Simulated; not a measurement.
# Bands by layer and vacuum level of the (001) face of GeAs (8-atom slab)

Aim: the bands that angle-resolved photoemission would see on the (001) face of GeAs (8-atom slab), and the vacuum level.

Program: an electronic-structure code. Level of theory: DFT, LDA, plane-wave PAW, default files, scalar-relativistic. Results are calculated unless marked as measured.

Most raw output is cut from this account.

### 1. The structure

Symmetry: I4mm, No. 107, tetragonal system. Conventional cell: a = 3.715 Å, b = 3.715 Å, c = 5.832 Å, α = 90.00°, β = 90.00°, γ = 90.00°. Nearest to As lie 5 Ge at 2.41 to 2.67 Å. Nearest to Ge lie 5 As at 2.41 to 2.67 Å. Farther neighbours are not listed.

### 2. The crystal that the slab is cut from

The crystal itself, as given and without relaxation, is the reference for what the surface changes.

Input file input.yaml:

```yaml
crystal:
  lattice:
    - [-1.8575, 1.8575, 2.916]
    - [1.8575, -1.8575, 2.916]
    - [1.8575, 1.8575, -2.916]
  atoms:
    - { symbol: As, position: [0.414, 0.414, 0.0] }
    - { symbol: Ge, position: [0.0, 0.0, 0.0] }
kpoints:
  mp_grid: { grid: [16, 16, 16] }
scf:
  occupations: { method: fermi_dirac, width: 0.05 }
  n_extra_bands: 12
hamiltonian:
  xc: lda
  pseudopotentials: { kind: paw }
output:
  forces: true
  stress: true
  dos:
    projected: true
    de: 0.05
    e_range: [-30, 12]
    nscf_kmesh: { grid: [20, 20, 20] }
```

Run with:

```
$ dft run input.yaml --threads 4 --pin off --max-ram 14336MiB --backend cpu --events-out ev --progress --plain --runs-dir out
```

Elapsed: 20 s, on 4 threads of Arm Neoverse V2, shared host; peak memory 0.65 GiB; 80 s of CPU time.

This step gave:

| Item | Value |
| --- | --- |
| free energy | -8989.3085 eV |
| energy at zero smearing | -8989.3058 eV |
| smearing term TS | 0.005500 eV |
| Fermi energy | 10.25 eV |
| symmetry operations | 8 |
| pressure | -1.774 GPa |
| zero of energy | Fermi level |
| share of occupied states in no projected shell | 0.0028 of the occupied states in the window |
| DOS at the Fermi level | 0.5527 states/eV/cell |

Simulated valence spectra by photon energy, shown to 13 eV, since a deeper line would dwarf them at some energies; the 100 % can be that line's tail at the edge; this run's widths, added to any smearing of the DOS itself: Gaussian 0.1 eV, Lorentzian 0.05 eV plus 0.03 an eV of depth. The intensity by binding energy, zero at the Fermi level; values in % of the maximum within 13 eV:

```csv
binding energy (eV),21.2 eV,40.8 eV,60 eV,1486.7 eV,5950 eV
-1,0.886,1.35,1.50,1.32,0.603
0,22.2,26.5,15.9,22.2,13.9
1,85.6,89.5,43.4,69.9,38.2
2,97.8,98.2,44.1,75.0,38.3
3,92.7,92.8,41.6,70.9,35.9
4,66.5,69.6,34.1,54.8,29.6
5,52.5,57.4,30.4,46.3,26.5
6,13.9,25.2,22.4,24.9,20.2
7,14.7,41.1,43.4,44.4,40.8
8,26.8,68.6,69.3,71.9,65.3
9,18.4,42.5,41.6,43.4,37.9
10,1.72,9.17,12.0,11.0,9.56
11,7.66,72.8,92.8,92.0,92.9
12,-,56.8,68.9,68.8,66.9
```

Maxima picked by a test of local sharpness, so broad peaks and shoulders can be missing; peaks within 0.45 eV of a curve's cut are left out. Valence peaks, by row:

```csv
photon energy (eV),binding energy (eV),height (% of the maximum within 13 eV),main shell,its share (%)
21.2,8.4,31,As 4p,87.88
21.2,2.1,100,As 4p,73.37
40.8,24.7,1261,Ge 3d,99.95
40.8,11.3,80.41,As 4s,67.46
40.8,8.35,76.58,Ge 4s,49.95
40.8,2.1,100,As 4p,66.02
60,24.7,3711,Ge 3d,99.99
60,11.25,100,As 4s,77.79
60,8.35,76.14,Ge 4s,66.32
60,2.1,44.67,As 4p,51.44
60,1.25,43.5,As 4p,47.58
60,1.1,43.69,As 4p,46.72
1487,24.7,1849,Ge 3d,99.97
1487,11.3,100,As 4s,74.97
1487,8.35,79.37,Ge 4s,57.15
1487,2.1,76.26,As 4p,60.22
5950,24.7,166.6,Ge 3d,99.71
5950,11.25,100,As 4s,82.67
5950,8.35,71.57,Ge 4s,67.98
5950,2.1,38.75,As 4p,51.58
5950,1.05,38.37,As 4p,45.8
```

The spectra weight each projected shell by its atomic cross section (Dirac–Hartree–Slater) and angular factor, for unpolarised light with the analyser at 90° from the beam. Broadening, on top of any smearing of the DOS itself: a Gaussian of 0.1 eV and a Lorentzian of 0.05 eV plus 0.03 times the binding energy (full widths), Fermi edge at 20 K. Curves are cut 10 eV under the photon energy, above any shell that the free atom's threshold puts out of reach, or at the lower edge of the window: 11.2 eV at 21.2 eV, 26.2 eV at 40.8 eV, 26.2 eV at 60 eV, 26.2 eV at 1486.7 eV and 26.2 eV at 5950 eV. Dipole terms alone, which is rough above 3 keV; no background, satellites or final-state effects.

Share of each shell in the spectrum's area (%), by photon energy:

```csv
shell,21.2 eV,40.8 eV,60 eV,1486.7 eV,5950 eV
As 4s,0.1,6.7,4.3,7.2,30.7
As 4p,72.9,14.4,2.3,7.8,13.2
Ge 4s,0.0,6.1,3.6,5.6,23.4
Ge 4p,26.9,6.3,1.1,3.8,6.1
Ge 3d,0.0,66.5,88.7,75.7,26.6
```

Cross sections used, in Mb an electron:

```csv
shell,21.2 eV,40.8 eV,60 eV,1486.7 eV,5950 eV
As 4s,0.0061,0.082,0.085,9.1e-4,5.4e-5
As 4p,1.3,0.10,0.033,5.2e-4,1.3e-5
Ge 4s,0.0022,0.078,0.075,7.4e-4,4.3e-5
Ge 4p,0.73,0.064,0.023,3.6e-4,8.9e-6
Ge 3d,-,0.17,0.46,0.0019,1.0e-5
```

At the Fermi level the DOS is 0.55 states/eV a cell, and on the broadened curves As 4p holds 42 % of the total there.

### 3. Relaxing the atoms

System of this step: GeAs. The cell holds 8 atoms: 4 Ge and 4 As. Its edges and angles: a = 3.715 Å, b = 3.715 Å, c = 23.250 Å, α = 90.0°, β = 90.0°, γ = 90.0°. It derives from GeAs. How the cell was made: stoichiometric; faces unlike. Regions: L1, 1 atom (1 Ge); L2, 1 atom (1 As); L3, 1 atom (1 Ge); rest, 5 atoms (3 As and 2 Ge). Vacuum lies along c.

The cut or typed positions aren't at rest, and spectra shift with geometry, so the relaxation comes first. 4 atoms are held to stand for the bulk. A dipole correction cancels the field between unlike faces.

Input file input.yaml:

```yaml
crystal:
  lattice:
    - [3.715, 0.0, 0.0]
    - [0.0, 3.715, 0.0]
    - [0.0, 0.0, 23.249552]
  atoms:
    - { symbol: Ge, position: [1.0, 1.0, 0.69891893] }
    - { symbol: As, position: [0.5, 0.5, 0.677346385] }
    - { symbol: Ge, position: [0.5, 0.5, 0.573497158] }
    - { symbol: As, position: [1.0, 1.0, 0.551924613] }
    - { symbol: Ge, position: [1.0, 1.0, 0.448075387] }
    - { symbol: As, position: [0.5, 0.5, 0.426502842] }
    - { symbol: Ge, position: [0.5, 0.5, 0.322653615] }
    - { symbol: As, position: [1.0, 1.0, 0.30108107] }
kpoints:
  mp_grid: { grid: [8, 8, 1] }
scf:
  occupations: { method: fermi_dirac, width: 0.05 }
  n_extra_bands: 8
hamiltonian:
  xc: lda
  pseudopotentials: { kind: paw }
output:
  forces: true
  write_potential: true
  volumetric_format: []
efield:
  axis: 3
  dipole_correction: true
relax:
  f_tol: 0.03
  max_steps: 45
  constraints: [{ sites: [4, 5, 6, 7] }]
```

It took 48 s on 4 threads; peak memory 0.82 GiB; 3.1 min of CPU time.

Relaxation path:

```csv
step,energy less that of the first step (eV),largest force component (eV/Å)
1,0.0000,0.7547
2,-0.0611,0.3810
3,-0.1316,0.5678
4,-0.2743,0.6439
5,-0.3620,0.3961
6,-0.3933,0.1338
7,-0.3967,0.0183
8,-0.3967,0.0182
```

The run keeps the 8 symmetry operations that it works with, so distortions that break them were not tested.

The atoms that moved most (Å):

```csv
atom,dx,dy,dz,length
Ge1,0.000,0.000,-0.708,0.708
As4,0.000,0.000,0.127,0.127
As2,0.000,0.000,0.079,0.079
Ge3,0.000,0.000,-0.041,0.041
```

Numbers from this step:

```yaml
free_energy: -35955.8630 eV
energy_at_zero_smearing: -35955.8440 eV
smearing_term_ts: 0.03790 eV
fermi_energy: 2.647 eV
work_function_upper_face: 4.535 eV
work_function_lower_face: 5.456 eV
```

Moves this large partly reflect the lattice, which isn't this functional's own: the parent crystal stands at -1.8 GPa.

### 4. Layer-resolved bands, DOS and potential

The main run: bands along the zone's path, each state's share in the top and middle regions, the DOS and the planar potential.

Input file input.yaml:

```yaml
crystal:
  lattice:
    - [3.715, 0.0, 0.0]
    - [0.0, 3.715, 0.0]
    - [0.0, 0.0, 23.249552]
  atoms:
    - { symbol: Ge, position: [1.0, 1.0, 0.6684564979] }
    - { symbol: As, position: [0.5, 0.5, 0.6807551505] }
    - { symbol: Ge, position: [0.5, 0.5, 0.5717345418] }
    - { symbol: As, position: [1.0, 1.0, 0.5574006829] }
    - { symbol: Ge, position: [1.0, 1.0, 0.448075387] }
    - { symbol: As, position: [0.5, 0.5, 0.426502842] }
    - { symbol: Ge, position: [0.5, 0.5, 0.322653615] }
    - { symbol: As, position: [1.0, 1.0, 0.30108107] }
kpoints:
  mp_grid: { grid: [10, 10, 1] }
scf:
  occupations: { method: fermi_dirac, width: 0.05 }
  n_extra_bands: 10
hamiltonian:
  xc: lda
  pseudopotentials: { kind: paw }
output:
  forces: true
  write_potential: true
  volumetric_format: []
  dos:
    projected: true
    de: 0.05
    e_range: [-30, 12]
    method: { smearing: { sigma: 0.15, scheme: gaussian } }
  eigenstates:
    kpoints:
      - [0.5, 0.5, 0.0]
      - [0.475, 0.475, 0.0]
      - [0.45, 0.45, 0.0]
      - [0.425, 0.425, 0.0]
      - [0.4, 0.4, 0.0]
      - [0.375, 0.375, 0.0]
      # [... 40 more points ...]
      - [0.5, 0.42857143, 0.0]
      - [0.5, 0.46428571, 0.0]
    e_range: [-8.0, 4.0]
    unfold:
      supercell_matrix: [[1, 0, 0], [0, 1, 0], [0, 0, 1]]
      layers:
        axis: 3
        edges: [0.129035, 0.374578, 0.436407, 0.545429, 0.626245, 0.852801]
efield:
  axis: 3
  dipole_correction: true
```

Elapsed: 45 s, on 4 threads; peak memory 1.2 GiB; 3 min of CPU time.

This step gave:

| Property | Result |
| --- | --- |
| free energy | -35955.8851 eV |
| energy at zero smearing | -35955.8674 eV |
| smearing term TS | 0.03528 eV |
| Fermi energy | 2.666 eV |
| share of occupied states in no projected shell | 0.0034 of the occupied states in the window |
| DOS at the Fermi level | 4.218 states/eV/cell |
| work function, upper face | 4.479 eV |
| work function, lower face | 5.487 eV |

A(k,E), total over k along the path and E. Zero: Fermi level.

Values in eV⁻¹, 12 rows by 16 columns, each cell a mean:
```
1.34 0.87 0.34 1.52 2.38 1.42 1.04 1.23 1.43 2.33 4.34 4.40 1.44 0.66 0.91 1.33
0.28 0.53 0.99 1.64 2.19 0.65 0.24 0.28 1.03 2.11 3.20 3.70 1.35 0.91 0.47 0.28
0.73 0.62 1.05 2.00 1.48 1.56 0.86 1.04 1.68 2.15 2.66 2.94 1.84 0.31 0.41 0.72
0.86 0.80 1.37 1.77 1.57 2.02 1.74 2.27 2.88 2.97 2.94 2.54 2.91 1.42 1.04 0.87
0.92 1.33 2.04 0.99 1.39 2.85 3.70 3.50 2.84 2.41 1.89 2.08 2.53 2.30 1.09 0.92
1.75 1.77 1.77 1.53 1.62 2.21 3.03 2.49 2.30 1.98 1.23 1.20 2.62 3.12 1.97 1.77
0.72 1.99 2.19 2.16 2.11 2.44 3.52 3.05 1.66 1.15 1.20 0.85 1.63 2.37 2.34 0.69
2.33 2.54 2.61 1.80 1.68 2.06 1.55 1.57 0.76 0.40 0.82 1.44 1.64 2.75 2.38 2.36
2.28 2.23 1.28 1.62 1.83 1.11 0.65 0.88 1.36 0.95 0.48 0.17 0.20 1.18 2.39 2.25
2.41 1.67 1.20 1.09 1.07 1.12 1.50 1.24 1.08 0.39 0.10 0.07 0.08 0.20 1.79 2.44
2.77 1.37 1.12 1.10 0.90 0.93 0.52 0.86 0.89 0.86 0.11 0.04 0.05 0.12 0.54 2.73
1.93 1.86 1.10 0.62 1.26 1.14 0.92 1.01 1.17 0.93 0.52 0.03 0.03 0.54 1.94 1.96
```
Columns: k along the path (Å⁻¹) from 0 to 2.89; rows upwards: E (eV) from -7.7 to 2.44.

A(k,E), top over k along the path and E. Zero: Fermi level.

Values in eV⁻¹, 12 rows by 16 columns, each cell a mean:
```
0.39 0.27 0.10 0.47 0.72 0.50 0.40 0.46 0.47 0.64 1.13 0.97 0.43 0.20 0.29 0.39
0.07 0.17 0.35 0.43 0.61 0.15 0.06 0.07 0.27 0.59 0.93 1.17 0.40 0.31 0.15 0.07
0.09 0.09 0.17 0.50 0.37 0.32 0.12 0.16 0.40 0.49 0.64 0.74 0.43 0.07 0.07 0.09
0.18 0.13 0.27 0.38 0.29 0.37 0.31 0.44 0.46 0.63 0.82 0.68 0.62 0.24 0.17 0.18
0.28 0.37 0.46 0.31 0.39 0.66 0.88 0.84 0.76 0.63 0.45 0.49 0.56 0.53 0.32 0.27
0.40 0.38 0.57 0.35 0.35 0.64 0.67 0.56 0.66 0.61 0.41 0.41 0.82 0.76 0.44 0.41
0.15 0.47 0.42 0.47 0.51 0.58 1.03 0.92 0.47 0.28 0.24 0.18 0.47 0.60 0.49 0.14
0.44 0.55 0.66 0.43 0.41 0.57 0.34 0.36 0.19 0.09 0.16 0.26 0.29 0.69 0.59 0.45
0.62 0.58 0.26 0.41 0.47 0.22 0.19 0.19 0.29 0.20 0.10 0.04 0.04 0.31 0.55 0.61
0.52 0.42 0.35 0.27 0.24 0.33 0.53 0.40 0.24 0.08 0.02 0.02 0.02 0.05 0.53 0.52
0.78 0.36 0.24 0.26 0.25 0.34 0.15 0.31 0.26 0.18 0.02 0.01 0.01 0.03 0.13 0.77
0.38 0.39 0.27 0.16 0.36 0.19 0.10 0.13 0.32 0.23 0.10 0.01 0.01 0.10 0.39 0.38
```
Columns: k along the path (Å⁻¹) from 0 to 2.89; rows upwards: E (eV) from -7.7 to 2.44.

A(k,E), middle over k along the path and E. Zero: Fermi level.

Ten even steps from '0' (0.01 eV⁻¹) to '9' (1.19 eV⁻¹), each cell a mean:
```
321000144332223323767842210123
112100233210001222489931001211
000122234200000023357642111000
000001232210000123343431000000
000002332221111222433352000000
111113212333223334333234000011
000013212332223454444424311000
221132101234544433433343421222
111341123454445444221144431111
223431222334344454311124452222
543313222224654322321123566555
114333332245543211231012246211
013453223334543211113333323410
333554222233432100013555742343
433423543342123100131111254234
323222233320002323210000024323
344321212111111221000000003443
542121121111111120000000000345
432211211101010111000000000134
531122110010001011100000000025
443211100122222101100000000344
223210013332223310110000013322
```
Columns: k along the path (Å⁻¹) from 0 to 2.89; rows upwards: E (eV) from -7.7 to 2.44.

A(k,E), bottom over k along the path and E. Zero: Fermi level.

Values in eV⁻¹, 12 rows by 16 columns, each cell a mean:
```
0.25 0.17 0.07 0.34 0.59 0.21 0.10 0.15 0.24 0.42 1.01 1.15 0.30 0.16 0.19 0.25
0.08 0.12 0.19 0.45 0.50 0.21 0.06 0.07 0.29 0.56 0.60 0.69 0.32 0.20 0.11 0.08
0.46 0.36 0.55 0.52 0.30 0.57 0.35 0.42 0.60 0.69 0.92 0.98 0.59 0.12 0.22 0.46
0.40 0.43 0.50 0.63 0.58 0.71 0.65 0.84 1.11 1.12 0.66 0.46 1.09 0.76 0.59 0.40
0.23 0.36 0.61 0.18 0.27 0.80 1.29 1.17 0.75 0.48 0.47 0.62 0.79 0.71 0.30 0.22
0.28 0.40 0.41 0.37 0.53 0.55 0.88 0.61 0.34 0.20 0.22 0.25 0.50 0.78 0.39 0.28
0.16 0.51 0.55 0.76 0.74 0.67 0.58 0.53 0.35 0.35 0.29 0.18 0.21 0.68 0.62 0.15
0.78 0.77 0.62 0.43 0.31 0.33 0.26 0.33 0.22 0.10 0.13 0.22 0.25 0.41 0.83 0.79
0.77 0.53 0.32 0.23 0.26 0.22 0.15 0.18 0.26 0.15 0.07 0.03 0.03 0.12 0.51 0.77
0.52 0.27 0.12 0.19 0.29 0.33 0.27 0.31 0.30 0.09 0.02 0.01 0.02 0.03 0.15 0.52
0.42 0.23 0.28 0.36 0.29 0.10 0.07 0.08 0.27 0.25 0.03 0.01 0.01 0.03 0.11 0.41
0.45 0.56 0.43 0.23 0.17 0.20 0.19 0.19 0.18 0.34 0.15 0.01 0.01 0.19 0.59 0.46
```
Columns: k along the path (Å⁻¹) from 0 to 2.89; rows upwards: E (eV) from -7.7 to 2.44.

Peaks of A(k,E) at the labelled points: for each region the eleven nearest the zero at most, each over 6 % of that point's highest, and the highest may be left out; weight and spread sum the levels within three half widths or 0.3 eV, so near peaks share levels. Peaks of the spectral function, the first 40 of 104 rows:

```csv
point,weight on,E (eV),A (1/eV),weight near the peak,rms spread of levels (eV)
M,total,-6.34,3.999,4,0.237
M,total,-5.52,3.689,2,0
M,total,-4.6,3.798,4,0.28
M,total,-4.06,3.709,4,0.28
M,total,-2.38,2.354,2,0.137
M,total,-2.2,2.352,2,0.137
M,total,-0.98,1.785,1,0
M,total,0.02,1.739,1,0
M,total,2.08,1.99,3,0.282
M,top,-6.76,0.929,1.293,0.349
M,top,-6.32,1.282,1.135,0.222
M,top,-5.52,0.636,0.307,0
M,top,-4.62,1.158,0.939,0.255
M,top,-4.08,0.596,0.939,0.255
M,top,-2.2,0.545,0.455,0.137
M,top,-0.98,0.575,0.339,0
M,top,0.02,0.189,0.093,0
M,top,2.08,0.657,0.636,0.294
M,middle,-6.34,0.728,0.764,0.232
M,middle,-5.52,0.875,0.496,0
M,middle,-4.6,0.504,0.626,0.271
M,middle,-4.06,0.705,0.626,0.271
M,middle,-2.38,0.672,0.587,0.137
M,middle,-2.2,0.677,0.587,0.137
M,middle,-0.98,0.354,0.198,0
M,middle,0.02,0.162,0.08,0
M,middle,2.1,0.417,0.884,0.24
M,bottom,-7.32,0.415,0.782,0.221
M,bottom,-6.82,1.053,0.799,0.236
M,bottom,-5.52,0.979,0.547,0
M,bottom,-4.6,1.389,1.437,0.28
M,bottom,-4.06,1.247,1.437,0.28
M,bottom,-2.16,0.418,0.272,0.114
M,bottom,-0.98,0.444,0.234,0
M,bottom,0.02,1.198,0.733,0
M,bottom,2.08,0.367,0.546,0.28
Γ,total,-5.76,1.927,2,0.249
Γ,total,-5.28,1.951,2,0.249
Γ,total,-3.76,2.273,3,0.262
Γ,total,-3.2,4.345,4,0.304
```

The DOS has structure finer than the step of the table below, so its rows give means over 1 eV, whole bins alone (the curve runs from -26.9 to 2.58 eV). Peaks (eV: height): total -24.8: 96.4; As 4p -3.2: 2.53, -2.5: 2.97, -1.3: 2.55, -0.4: 2.84; Ge 4p -2.5: 2.03, 1.2: 2.15, 1.8: 2.20, 2.5: 3.11; Ge 4s -11.5: 0.540, -8.4: 2.23, -7.7: 1.49, -6.4: 0.889; As 4s -11.3: 2.51, -7.2: 0.706, -6.4: 0.610, 2.5: 0.409.

Table of DOS by E, zero at the Fermi level; means over each step; values in states/eV/cell:

```csv
E (eV),total,As 4p,Ge 4p,Ge 4s,As 4s,Ge 3d
-26,0,0,0,0,0,0
-25,37.5,0.0149,0.00178,1.5e-4,0.00706,37.5
-24,2.47,9.3e-4,8.1e-5,5.7e-6,4.1e-4,2.47
-23,0,0,0,0,0,0
-22,0,0,0,0,0,0
-21,0,0,0,0,0,0
-20,0,0,0,0,0,0
-19,0,0,0,0,0,0
-18,0,0,0,0,0,0
-17,0,0,0,0,0,0
-16,0,0,0,0,0,0
-15,2.0e-4,5.9e-6,1.0e-5,8.1e-5,1.0e-4,0
-14,0.452,0.0262,0.0562,0.154,0.214,0
-13,1.34,0.104,0.247,0.348,0.635,3.5e-4
-12,2.50,0.150,0.514,0.444,1.39,0.00193
-11,2.89,0.0905,0.538,0.307,1.95,0.00352
-10,0.881,0.0539,0.138,0.0707,0.616,7.6e-4
-9,1.85,0.593,0.0690,1.06,0.128,7.2e-4
-8,2.89,0.764,0.174,1.53,0.408,0.00112
-7,1.78,0.414,0.125,0.831,0.407,8.0e-4
-6,1.36,0.434,0.284,0.369,0.264,4.8e-4
-5,2.15,0.949,0.828,0.223,0.135,7.6e-4
-4,3.25,1.61,1.29,0.198,0.123,0.00161
-3,4.30,2.28,1.65,0.205,0.123,0.00227
-2,4.29,2.33,1.53,0.235,0.139,0.00235
-1,4.11,2.31,1.26,0.320,0.155,0.00216
0,3.60,2.12,0.915,0.378,0.114,0.00178
1,2.95,0.966,1.36,0.338,0.178,9.2e-4
2,3.25,0.701,1.95,0.164,0.264,5.5e-4
```

Simulated valence spectra by photon energy, shown to 13 eV, since a deeper line would dwarf them at some energies; the 100 % can be that line's tail at the edge; this run's widths, added to any smearing of the DOS itself: Gaussian 0.6 eV, Lorentzian 0.1 eV. Table of intensity by binding energy, zero at the Fermi level; values in % of the maximum within 13 eV:

```csv
binding energy (eV),21.2 eV,100 eV,1486.7 eV,5950 eV
-1.0,1.26,1.03,1.20,0.665
-0.5,5.23,3.14,4.75,2.69
0.0,39.7,20.6,35.3,20.0
0.5,72.7,36.2,64.3,36.2
1.0,83.2,44.3,72.8,41.2
1.5,94.6,48.7,77.7,42.1
2.0,96.0,48.8,76.2,40.1
2.5,99.3,49.4,79.4,41.6
3.0,93.8,45.7,75.0,38.9
3.5,86.1,42.8,69.5,36.4
4.0,71.0,37.4,58.6,31.5
4.5,63.5,33.7,53.2,28.9
5.0,42.2,26.9,39.7,23.9
5.5,25.9,23.9,31.5,22.6
6.0,18.8,25.6,29.9,24.1
6.5,14.4,34.9,38.6,35.4
7.0,14.6,42.9,48.2,45.9
7.5,22.9,62.5,70.1,65.8
8.0,23.8,63.8,70.9,66.0
8.5,28.9,75.1,79.3,72.1
9.0,19.9,48.4,49.3,43.8
9.5,9.92,25.1,28.4,26.9
10.0,3.71,15.7,24.6,26.7
10.5,5.70,36.5,47.7,50.9
11.0,6.67,81.3,84.4,86.2
11.5,-,98.5,98.6,98.3
12.0,-,71.4,73.0,72.0
12.5,-,48.6,50.2,49.2
```

Maxima picked by a test of local sharpness, so broad peaks and shoulders can be missing; peaks within 0.45 eV of a curve's cut are left out. Valence peaks, by row:

```csv
photon energy (eV),binding energy (eV),height (% of the maximum within 13 eV),main shell,its share (%)
21.2,8.45,29.17,As 4p,90.54
21.2,2.4,100,As 4p,72.95
100,24.8,16553,Ge 3d,100
100,11.4,100,As 4s,80.07
100,8.45,75.94,Ge 4s,68.8
100,7.6,62.99,Ge 4s,57.76
100,6.45,35.26,Ge 4s,46.2
100,2.4,49.78,As 4p,49.77
1487,24.8,3041,Ge 3d,99.97
1487,11.4,100,As 4s,75.9
1487,8.4,81.15,Ge 4s,61.75
1487,7.55,70.48,Ge 4s,52.48
1487,6.4,39.19,Ge 4s,40.73
1487,2.4,79.7,As 4p,58.1
1487,1.45,77.82,As 4p,57.43
5950,24.8,271.9,Ge 3d,99.79
5950,11.4,100,As 4s,81.83
5950,8.4,74.23,Ge 4s,71.67
5950,7.55,66.06,Ge 4s,60.29
5950,6.45,35.55,Ge 4s,49.16
5950,2.45,41.75,As 4p,47.74
5950,1.3,42.68,As 4p,44.74
```

(Continued in part 2 of 2.)

[Logs are printed without paths, hosts, clocks, repeated set-up lines and the standing remarks that a program may print on its own settings, such as how far it seeks lower states.]

[Hosts, paths, dates, database ids (printed as entryN), source tags and the programs' standing remarks are cut or masked in the printed files.]

[Maps of the electrostatic potential energy from the program leave out the sawtooth potential of an applied field or a dipole correction, so their vacuum need not be flat; work functions include it.]
